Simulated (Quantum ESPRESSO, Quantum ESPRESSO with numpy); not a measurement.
# Calculated records

**AgI: polar coupling, polarons and model mobilities**

Symmetry: F-43m, No. 216, cubic system. Conventional cell: a = 6.473 Å, b = 6.473 Å, c = 6.473 Å, α = 90.00°, β = 90.00°, γ = 90.00°. Ag has 4 I at 2.80 Å nearest. Nearest to I lie 4 Ag at 2.80 Å. Farther neighbours and most contacts between anions are not listed.

```
CELL_PARAMETERS angstrom
0.00000 3.23650 3.23650
3.23650 0.00000 3.23650
3.23650 3.23650 0.00000
ATOMIC_POSITIONS crystal
Ag 0.00000 0.00000 0.00000
I 0.75000 0.75000 0.75000
```

```yaml
method: DFT PBE, scalar-relativistic, plane waves, PseudoDojo norm-conserving pseudopotentials, table sr-pbe-0.4.1-standard
program: Quantum ESPRESSO 7.5 and Quantum ESPRESSO with numpy post-processing
settings_of_one_run: cutoff 82 Ry, 8×8×8 k-mesh, fixed occupations, acoustic sum rule “simple”, q direction (1, 0, 0)
notes: The database entry behind the starting cell differs from later determinations by our own check (about 0.3 % short). The continuum model cannot tell whether a carrier traps itself on a few atoms, as holes do in many halides and oxides. Two models stand side by side: the polaron model dresses the carrier and counts polar modes alone, while the relaxation-time model keeps the bare mass and adds acoustic and impurity scattering, so their mobilities need not agree. Hellwarth’s formula also reads low where kT is well under the phonon energy, by about 3kT/2ħω. These are closed-form models on parabolic, isotropic bands, good for trends. They leave out intervalley, optical deformation and piezoelectric scattering, so where polar coupling is weak the mobilities can be several times too high, for holes up to ten times. Semilocal functionals usually give gaps that are too small, and light masses that are too light along with them. Spin–orbit coupling is left out, which can shift and split bands of the heavier elements.
electron_polaron: α = 0.485, binding 7.62 meV, Hellwarth mobility (polar modes) 490 cm²/Vs at 300 K
hole_polaron: α = 1.16, binding 18.4 meV, Hellwarth mobility (polar modes) 39 cm²/Vs at 300 K
electron_mobility_model_300_k_1e17_cm_minus3: 448 cm²/Vs
hole_mobility_model_300_k_1e17_cm_minus3: 34.9 cm²/Vs
electron_hydrogenic_level: 46.2 meV, effective-mass donor or acceptor, conductivity mass and static constant
electron_bohr_radius: 22.2 Å
froehlich_estimate_of_the_gap_shift: -25.6 meV, zero-point, weak-coupling estimate
```

The electron couples weakly to the polar modes (α under 1), and a band picture holds. The hole couples with intermediate strength, and forms a large polaron of raised mass.

Measured cost of this study's runs, whether or not they are used above (AgI, 2 atoms), on shared hosts:

| program | run | level | k-mesh | cutoff | dense mesh | hardware | runs | wall time |
| --- | --- | --- | --- | --- | --- | --- | --- | --- |
| Quantum ESPRESSO's pw.x | SCF | PBE | 6×6×6 to 8×8×8 | 40 Ry to 82 Ry | – | 4 MPI ranks of Arm Neoverse V2 | 10 | 6.2 to 18 s each |
| Quantum ESPRESSO's pw.x | states at fixed density | PBE | 14×14×14 to 18×18×18 | 40 Ry to 82 Ry | 14×14×14 to 18×18×18 | 4 MPI ranks of Arm Neoverse V2 | 5 | 16 to 45 s each |
| Quantum ESPRESSO's pw.x | bands at fixed density | PBE | – | 40 Ry to 82 Ry | – | 4 MPI ranks of Arm Neoverse V2 | 10 | 1.5 to 34 s each |
| Quantum ESPRESSO's pw.x | relaxation of atoms | PBE | 6×6×6 | 82 Ry | – | 4 MPI ranks of Arm Neoverse V2 | 2 | 61 to 79 s each |
| Quantum ESPRESSO's ph.x | phonons by linear response | PBE | 8×8×8 | 82 Ry | – | 4 MPI ranks of Arm Neoverse V2 | 1 | 6.2 min |
| Quantum ESPRESSO's dynmat.x | zone-centre modes, IR and Raman | PBE | 8×8×8 | 82 Ry | – | 1 thread of Arm Neoverse V2 | 2 | 0.47 to 0.48 s each |
| Quantum ESPRESSO's pw.x | SCF | LDA | 6×6×6 to 8×8×8 | 82 Ry | – | 4 MPI ranks of Arm Neoverse V2 | 5 | 6.5 to 14 s each |
| Quantum ESPRESSO's pw.x | states at fixed density | LDA | 16×16×16 | 82 Ry | 16×16×16 | 4 MPI ranks of Arm Neoverse V2 | 1 | 34 s |
| Quantum ESPRESSO's pw.x | bands at fixed density | LDA | – | 82 Ry | – | 4 MPI ranks of Arm Neoverse V2 | 7 | 1.4 to 23 s each |
| Quantum ESPRESSO's pw.x | relaxation of atoms | LDA | 6×6×6 | 82 Ry | – | 4 MPI ranks of Arm Neoverse V2 | 2 | 58 to 82 s each |
| Quantum ESPRESSO's pw.x | SCF | PBEsol | 6×6×6 to 8×8×8 | 82 Ry | – | 4 MPI ranks of Arm Neoverse V2 | 5 | 6.3 to 13 s each |
| Quantum ESPRESSO's pw.x | states at fixed density | PBEsol | 16×16×16 | 82 Ry | 16×16×16 | 4 MPI ranks of Arm Neoverse V2 | 1 | 34 s |
| Quantum ESPRESSO's pw.x | bands at fixed density | PBEsol | – | 82 Ry | – | 4 MPI ranks of Arm Neoverse V2 | 7 | 1.5 to 24 s each |
| Quantum ESPRESSO's pw.x | relaxation of atoms | PBEsol | 6×6×6 | 82 Ry | – | 4 MPI ranks of Arm Neoverse V2 | 2 | 61 to 85 s each |
| Quantum ESPRESSO's pw.x | SCF | PBE, spin-orbit | 8×8×8 | 82 Ry | – | 4 MPI ranks of Arm Neoverse V2 | 1 | 47 s |
| Quantum ESPRESSO's pw.x | states at fixed density | PBE, spin-orbit | 14×14×14 | 82 Ry | 14×14×14 | 4 MPI ranks of Arm Neoverse V2 | 1 | 2 min |
| Quantum ESPRESSO's pw.x | bands at fixed density | PBE, spin-orbit | – | 82 Ry | – | 4 MPI ranks of Arm Neoverse V2 | 1 | 2 min |
| Quantum ESPRESSO's pw.x | cell relaxation | PBE | 8×8×8 | 82 Ry | – | 4 MPI ranks of Arm Neoverse V2 | 1 | 91 s |
| Quantum ESPRESSO's pw.x | SCF (altered settings) | PBE | 8×8×8 | 20 Ry | – | 4 MPI ranks of Arm Neoverse V2 | 1 | 2.2 s |
| Quantum ESPRESSO's pw.x | states at fixed density (altered settings) | PBE | 16×16×16 | 20 Ry | 16×16×16 | 4 MPI ranks of Arm Neoverse V2 | 1 | 4.6 s |
| Quantum ESPRESSO's pw.x | bands at fixed density (altered settings) | PBE | – | 20 Ry | – | 4 MPI ranks of Arm Neoverse V2 | 2 | 1.2 to 3.2 s each |

Each time is that of one step. Some steps read the files of earlier runs, which need not all be listed here.

[Launcher and loader lines and one remark on files are left out of these logs.]

[Logs are printed without paths, hosts, clocks, repeated set-up lines and the standing remarks that a program may print on its own settings, such as how far it seeks lower states.]

[Hosts, paths, dates, database ids (printed as entryN), source tags and the programs' standing remarks are cut or masked in the printed files.]
